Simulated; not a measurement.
# F_N in AlN (F-43m): charge-transition levels and formation energies, part 2 of 2

Aim: at which Fermi levels does F_N in AlN (F-43m) change its charge? The model is a cell of 54 host atoms with 1 N taken out and 1 F put in.

Place-levels on r2SCAN runs: charge-transition levels and formation energies with image-charge correction and potential alignment at the atomic sites; PAW set soft_1.

So far. Step 3 (place-levels, r2SCAN): Under r2SCAN the gap is 3.92 eV, (+2/+1) 3.21, (+1/0) 3.25, (0/−1) 4.44 (outside the gap) eV.

## (3) place-levels, r2SCAN (continued)

Limit set by the element alone; other compounds of these elements are not counted. Chemical potentials from the elements' reference states: N 0.00 eV, Al -3.21 eV, F 0.00 eV. Formation energy by charge state (N-rich; gap 3.92 eV):

```
charge  at valence top (eV)  at conduction bottom (eV)  correction included (eV)
    +2                -4.12                       3.72                      1.10
    +1                -0.91                       3.01                      0.30
     0                 2.34                       2.34                      0.00
    −1                 6.78                       2.87                      0.19
```

```
Fermi level (eV)  lowest formation energy (eV)
            0.00                         -4.12
            0.36                         -3.41
            0.71                         -2.69
            1.07                         -1.98
            1.42                         -1.27
            1.78                         -0.56
            2.14                          0.16
            2.49                          0.87
            2.85                          1.58
            3.21                          2.30
            3.56                          2.34
            3.92                          2.34
```

## (4) The same at the relaxations' own k-points

The relaxations' own energies give the levels at their sampling, for comparison.

levels.relax_mesh.yaml reads:

```yaml
host:
  run: host.relax.run
states: [qm1_M1.relax.run, q0.relax.run, qp1_M1.relax.run, qp2.relax.run]
chemical_potentials:
  "N":
    energy: -384.814403
    dataset: "<sha256 of the dataset>"
  F:
    energy: -806.862156
    dataset: "<sha256 of the dataset>"
```

The run is started by

```console
$ dft place-levels levels.relax_mesh.yaml -- --threads 4 --pin off --max-ram 7536MiB
```

Elapsed: 0.11 s, on 4 threads of Arm Neoverse V2, shared host.

Levels between neighbouring charges, in eV above the valence top:

```
                        gap (eV)  (+2/+1)  (+1/0)  (0/−1)
one point at (¼, ¼, ¼)      3.87     3.02    2.97    4.42
  a 2×2×2 shifted mesh      3.92     3.21    3.25    4.44
```

Going from one point at (¼, ¼, ¼) to a 2×2×2 shifted mesh moves the levels that carry no band-filling term by up to 0.28 eV and formation energies against the elements by up to 0.53 eV.

## (5) Levels against the band edges, PBEsol

PBEsol on the same structure is run to see how far the result rests on the functional, though not on the errors that semilocal functionals share.

qm1_M1.pbesol/input.yaml reads:

```yaml
crystal:
  checkpoint: "../qm1_M1.relax.run"
  host: checkpoint
total_charge: -1
basis:
  ecutwfc: 420
  xc_grid: 2
hamiltonian:
  xc: pbesol
  pseudopotentials: { kind: paw, paw: { folder: soft_1 }, xc_functional: pbe }
kpoints:
  mp_grid: { grid: [2, 2, 2], shift: [0.5, 0.5, 0.5] }
magnetization:
  spin_polarized: true
  initial_magnetization: 1
  spin_locking: { lock_magnetization: hard }
scf:
  occupations: { method: fermi_dirac, width: 0.01 }
  max_iter: 80
output:
  forces: true
  eigenvalues: true
  charged_corrections:
    epsilon: 4.64
    static_epsilon: 8.51
    defect_position: [0.416667, 0.416667, 0.416667]
checkpoint:
  write: "../qm1_M1.pbesol.run"
  compress: false
  write_wavefunctions: false
  write_every: 100000
```

The job ended after 53 s (4 threads; peak memory 2.1 GiB; 3.3 min of CPU time).

levels.pbesol.yaml reads:

```yaml
host:
  run: host.pbesol.run
  levels_from: { run: edges.pbesol.run }
states: [qm1_M1.pbesol.run, q0.pbesol.run, qp1_M1.pbesol.run, qp2.pbesol.run]
geometry_from:
  qm1_M1.pbesol.run: qm1_M1.relax.run
  q0.pbesol.run: q0.relax.run
  qp1_M1.pbesol.run: qp1_M1.relax.run
  qp2.pbesol.run: qp2.relax.run
  host.pbesol.run: host.relax.run
chemical_potentials:
  "N":
    energy: -378.476431
    dataset: "<sha256 of the dataset>"
  F:
    energy: -797.650638
    dataset: "<sha256 of the dataset>"
```

The run is started by

```console
$ dft place-levels levels.pbesol.yaml -- --threads 4 --pin off --max-ram 7536MiB
```

Elapsed: 0.23 s, on 4 threads.

Under PBEsol the gap is 3.18 eV, (+2/+1) 2.86, (+1/0) 2.80, (0/−1) 3.83 (outside the gap) (with band filling) eV; the steps are inverted, so the lowest state changes at (+2/0) 2.83 eV.

## (6) Side by side

Levels between neighbouring charges, in eV above each run's own valence top:

```
                                                 gap (eV)  (+2/+1)  (+1/0)  (0/−1)  CPU time a state at this stage (restarts are quicker than cold starts)
                     r2SCAN, 2×2×2 shifted mesh      3.92     3.21    3.25    4.44                                                                 4.1 min
PBEsol on r2SCAN structures, 2×2×2 shifted mesh      3.18     2.86    2.80    3.83                                                                 2.3 min
```

## (7) Outcome

| Item | Value |
| --- | --- |
| gap of the host | 3.92 eV (r2SCAN) |
| level (plus 2/plus 1) | 3.21 eV above the valence top |
| level (plus 1/0) | 3.25 eV above the valence top |
| level (0/minus 1) | 4.44 eV above the valence top, past the conduction bottom |
| lowest of the charges placed, just above the valence top (0.02 eV) | +2 |
| lowest of the charges placed, just below the conduction bottom (0.02 eV) | 0 |
| lowest formation energy at mid-gap of the charges run, Al-rich | -3.40 eV |
| lowest formation energy at mid-gap of the charges run, N-rich | -0.20 eV |

Of the charges placed (−1, 0, +1 and +2), the lowest changes at 3.21 eV (+2/+1) and 3.25 eV (+1/0) above the valence top, in a gap of 3.92 eV. (+2/+1) lies nearer to a band edge than the share of the finite-size correction in it (0.81 eV), and that correction holds for a localised charge alone. Charges above +2 were not placed, so these runs say nothing of levels that involve them. States placed: +2 at 0 μB; +1 at 1 μB; 0 at 0 μB; −1 at 1 μB. Other spin states or structures, where not listed, weren't placed. At charge −1 and 0 the atom put in ends up to 1.7 Å from its starting place, so the name tells the start alone and the levels can join different sites. F is taken at its element; compounds, which aren't counted here, bound the chemical potentials and would shift these formation energies. The lowest formation energy (Al-rich) is negative across the gap, so the defect would form by itself: these chemical potentials lie beyond what competing compounds allow, or the host is unstable against it. Going from one point at (¼, ¼, ¼) to a 2×2×2 shifted mesh moves the levels that carry no band-filling term by up to 0.28 eV and formation energies against the elements by up to 0.53 eV. The program doubts the alignment of potentials for at least one state, a sign that the cell is small. Keep in mind: r2SCAN makes the gap too small and tends to spread out bound carriers; where a gas molecule sets a chemical potential or the host's formation energy, its binding is uncorrected; force components of up to 0.22 eV/Å remain in a run at the final settings.

[Logs are printed without paths, hosts, clocks, repeated set-up lines and the standing remarks that a program may print on its own settings, such as how far it seeks lower states.]

[Hosts, paths, dates, database ids (printed as entryN), source tags and the programs' standing remarks are cut or masked in the printed files.]

[Where a table of states has a column of steps, it counts the stored structures, which are thinned; the runs took as many ionic steps or more.]

[A defect's name tells the site on which it was built; relaxed atoms can leave that site.]

[For some hosts the program warned that the k-mesh of the response run may be too coarse for force constants and the static dielectric constant; such warnings are not shown here.]
